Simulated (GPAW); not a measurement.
# WSe2 (P6_3/mmc): G0W0 with GPAW, start to end, part 2 of 2

Wanted: ground state, empty states, screening and self-energy for WSe2 (P6_3/mmc).

GPAW 26.7.0; PBE and many-body steps on it, plane waves. Known limits of the many-body steps: not at the basis limit; no spin-orbit coupling; coarse k mesh.

So far. Step 3 (Bands along the symmetry lines): The gap is 0.966 eV, −0.095 eV from the run before at this level. Step 4 (Empty states on the mesh, 6×6×1 mesh, 286 bands): On this mesh the gap is 0.966 eV.

The database entry behind the starting cell differs from later determinations by our own check (a about 0.2 % long), so it need not match the best structure at ambient conditions.

## Step 5: Screening and self-energy, 6×6×1 mesh, 276 bands, screening to 100 eV

Now the one-shot GW correction: screening in the RPA, then the self-energy of the levels asked for.

This step: G0W0 on PBE, plane waves, PAW.

Input file run.py:

```python
import json
import numpy as np
from gpaw.mpi import world
from gpaw.response.g0w0 import G0W0

gw = G0W0('full.gpw',
    filename='gw',
    kpts=[0, 2, 4],
    bands=(24, 28),
    ecut=100,
    nbands=276,
    integrate_gamma='WS',
    ppa=True)
gw.calculate()
res = {mode: {k: v for k, v in r.items() if k != 'sigma_eskwn'}
       for mode, r in gw.all_results.items()}

if world.rank == 0:
    with open('result.json', 'w') as f:
        json.dump(res, f, default=lambda x: x.tolist())
```

The run is started by

```console
$ mpirun -n 4 gpaw python run.py
```

Numbers of over 12 decimals in the logs are rounded to 6 here.

Log:

```text
Using integrator: PointIntegrator
FrequencyGridDescriptor(from 0.000+0.000j to 0.000+27.211j eV, 2 points)
Nonperiodic BCs:  [False False False]
Using integrator: PointIntegrator
FrequencyGridDescriptor(from 0.000+0.000j to 0.000+27.211j eV, 2 points)
Nonperiodic BCs:  [False False False]
  ___  _ _ _
 |   || | | |
 | | || | | |
 |__ ||_____|
 |___|

BZ k-points: Symmetries present (total): 12

  [... matrices ...]
36 k-points: 6 x 6 x 1 Monkhorst-Pack grid + [1/12,1/12,0.000000]
7 k-points in the irreducible part of the Brillouin zone
       k-points in crystal coordinates                weights
   0:     0.00000000    0.00000000    0.00000000          1/36
   1:     0.16666667    0.00000000    0.00000000          6/36
   2:     0.33333333   -0.16666667    0.00000000          6/36
   3:     0.33333333    0.00000000    0.00000000          6/36
   4:     0.33333333    0.33333333    0.00000000          2/36
   5:     0.50000000    0.33333333    0.00000000         12/36
   6:     0.50000000    0.50000000    0.00000000          3/36

Distributing spins, k-points and bands (1 x 3 x 4) over 4 processes
Number of blocks: 1

Quasi particle states:
k-points (IBZ indices): [0, 2, 4]
Band range: (24, 28)
  [... matrices ...]
Computational parameters:
Plane wave cut-off: 100 eV
Number of bands: 276
Coulomb cutoff: None
Broadening: 0.1 eV

fxc modes: GW
Kernel: RPA
Using Godby-Needs plasmon-pole approximation:
  Fitting energy: i*E0, E0 = 1.000 Hartree
Summing all q:

Calculating screened Coulomb potential
No Coulomb truncation
FrequencyGridDescriptor(from 0.000+0.000j to 0.000+27.211j eV, 2 points)
Removing empty qpoint cache files...

Calculating chi0 body with:
    Ground state adapter containing:
    Number of spins: 1
    Number of kpoints: 36
    Number of irreducible kpoints: 7
    Number of completely occupied states: 26
    Number of partially occupied states: 26
    Occupied states memory: 8.2265625 M / cpu

    Linear response parametrization:
    q_c: [1.3877787807814457e-17, 1.3877787807814457e-17, 0.0]
    Number of frequency points: 2
    Planewave cutoff: 100.0
    Number of bands: 276
    Number of planewaves: 291
    Broadening (eta): 1e-06
    comm.size: 4
    kncomm.size: 4
    blockcomm.size: 1

    Memory estimate of potentially large arrays:
        chi0_wGG: 2.584259 M / cpu
Integrating chi0 body.

Symmetries of q_c:
    Direct symmetries (Uq -> q): 12
    Indirect symmetries (TUq -> q): 0
In total 12 allowed symmetries.

  [... matrices ...]
7 groups of equivalent kpoints. 80.555556% reduction.

Integral kind: response function
Integrating chi0 head and wings.

Symmetries of q_c:
    Direct symmetries (Uq -> q): 12
    Indirect symmetries (TUq -> q): 0
In total 12 allowed symmetries.

  [... matrices ...]
7 groups of equivalent kpoints. 80.555556% reduction.

Integral kind: response function wings

Calculating chi0 body with:
    Ground state adapter containing:
    Number of spins: 1
    Number of kpoints: 36
    Number of irreducible kpoints: 7
    Number of completely occupied states: 26
    Number of partially occupied states: 26
[... the further q-points ...]

Results:
f:      Occupation numbers
eps:     KS-eigenvalues [eV]
vxc:     KS vxc [eV]
exx:     Exact exchange [eV]
sigma:   Self-energies [eV]
dsigma:  Self-energy derivatives
Z:       Renormalization factors
qp:      QP-energies [eV]

k-point 0 (0): (0.000, 0.000, 0.000)                GW
band       f     eps     vxc     exx   sigma  dsigma       Z      qp
                                                                   GW
  24   1.000   7.640 -15.898 -18.139   1.816  -0.252   0.798   7.300
  25   1.000   8.714 -18.769 -19.320   0.649  -0.267   0.789   8.791
  26   0.000  11.344 -18.203 -13.909  -3.609  -0.260   0.794  11.888
  27   0.000  11.344 -18.203 -13.909  -3.609  -0.260   0.794  11.888

k-point 1 (2): (0.333, -0.167, 0.000)                GW
band       f     eps     vxc     exx   sigma  dsigma       Z      qp
                                                                   GW
  24   1.000   7.563 -17.961 -19.279   1.292  -0.276   0.784   7.543
  25   1.000   7.603 -18.019 -19.358   1.306  -0.273   0.785   7.577
  26   0.000   9.680 -16.784 -13.055  -3.275  -0.256   0.796  10.043
  27   0.000  10.566 -18.430 -14.192  -3.600  -0.268   0.789  11.069

k-point 2 (4): (0.333, 0.333, 0.000)                GW
band       f     eps     vxc     exx   sigma  dsigma       Z      qp
                                                                   GW
  24   1.000   8.260 -17.417 -18.066   0.630  -0.268   0.789   8.245
  25   1.000   8.504 -18.205 -18.716   0.569  -0.269   0.788   8.550
  26   0.000  10.028 -19.690 -15.623  -3.351  -0.273   0.786  10.591
  27   0.000  10.028 -19.690 -15.623  -3.351  -0.273   0.786  10.591
```

Elapsed: 89 s, on 4 MPI ranks of AMD EPYC 9R45, shared host; peak memory 1.9 GiB; 5.9 min of CPU time.

This step gave:

```yaml
g0w0_gap_on_the_points_computed: 1.252 eV
least_direct_g0w0_gap_on_the_computed_points: 2.041 eV
z_at_the_valence_top: 0.7890
z_at_the_conduction_bottom: 0.7964
starting_gap_on_the_mesh: 0.9662 eV
k_of_the_valence_top: 0, 0, 0
k_of_the_conduction_bottom: 0.3333, -0.1667, 0
```

The gap on the mesh goes from 0.97 eV to 1.25 eV, a correction of +0.29 eV. The start differs from the 1.06 eV found before because the two sample other k points.

Limits: finite bands, cutoff and mesh; no spin-orbit coupling; coarse k mesh. v1 is the top filled band, c1 the lowest empty one. Levels before and after the correction, in eV, zero at the valence-band top of each column:

|  | conduction bottom | valence top |
| --- | --- | --- |
| Kohn-Sham | 0.97 | 0.00 |
| G0W0 | 1.25 | 0.00 |

```csv
,level,energy (eV)
Kohn-Sham,Γ v2,-1.074
Kohn-Sham,Γ v1,0.000
Kohn-Sham,Γ c1-c2,2.630
Kohn-Sham,(0.333 -0.167 0) v2,-1.151
Kohn-Sham,(0.333 -0.167 0) v1,-1.111
Kohn-Sham,(0.333 -0.167 0) c1,0.966
Kohn-Sham,(0.333 -0.167 0) c2,1.852
G0W0,Γ v2,-1.490
G0W0,Γ v1,0.000
G0W0,Γ c1-c2,3.097
G0W0,(0.333 -0.167 0) v2,-1.248
G0W0,(0.333 -0.167 0) v1,-1.214
G0W0,(0.333 -0.167 0) c1,1.252
G0W0,(0.333 -0.167 0) c2,2.278
```

## Step 6: Where the time went

Times are wall times on 4 MPI ranks of AMD EPYC 9R45, shared host, good to a factor of about two.

```
                          step   time  share  memory (GiB)
                  ground state  7.9 s    6 %          0.82
bands along the symmetry lines   13 s   10 %          0.98
      empty states on the mesh   16 s   13 %           2.8
     screening and self-energy   89 s   71 %           1.9
```

## Step 7: Results

```yaml
pbe_gap: 0.97 eV, indirect
g0w0_gap_on_the_mesh: 1.25 eV
gw_settings: 6×6×1 mesh, 276 bands, screening to 100 eV, Godby-Needs plasmon pole
known_limits: not at the basis limit; no spin-orbit coupling; coarse k mesh
```

What this shows: G0W0 moves the gap on the mesh from 0.97 eV to 1.25 eV (+0.29 eV), with Z of 0.79 and 0.80 at the edges. Only 3 of the mesh's irreducible points were corrected, so a valley elsewhere could overtake. The dearest step here is «screening and self-energy». Bands and cutoff are finite, so the gap is not at the basis limit. The miss can reach some tenths of an eV and take either sign; the mesh is an error of its own. These stock PAW sets were not made for GW; the filled d or f shell of Se and W lies in the frozen core, which bears on start and correction. In the G0W0 run levels were corrected at 3 k points alone, so a gap called «on the mesh» is the least over those, and an edge elsewhere would be missed. The 6×6×1 mesh is coarse for this cell, which bears on the long-range parts of exchange and screening. The many-body steps are scalar-relativistic: spin-orbit coupling is not in them.

[Paths, hosts, dates, memory and timing lines, banners, echoed tables and standing remarks are left out of the program output.]

[Logs are printed without paths, hosts, clocks, repeated set-up lines and the standing remarks that a program may print on its own settings, such as how far it seeks lower states.]

[Runs of the session that timed out or met a known fault of the program may be left out.]

[Hosts, paths, dates, database ids (printed as entryN), source tags and the programs' standing remarks are cut or masked in the printed files.]
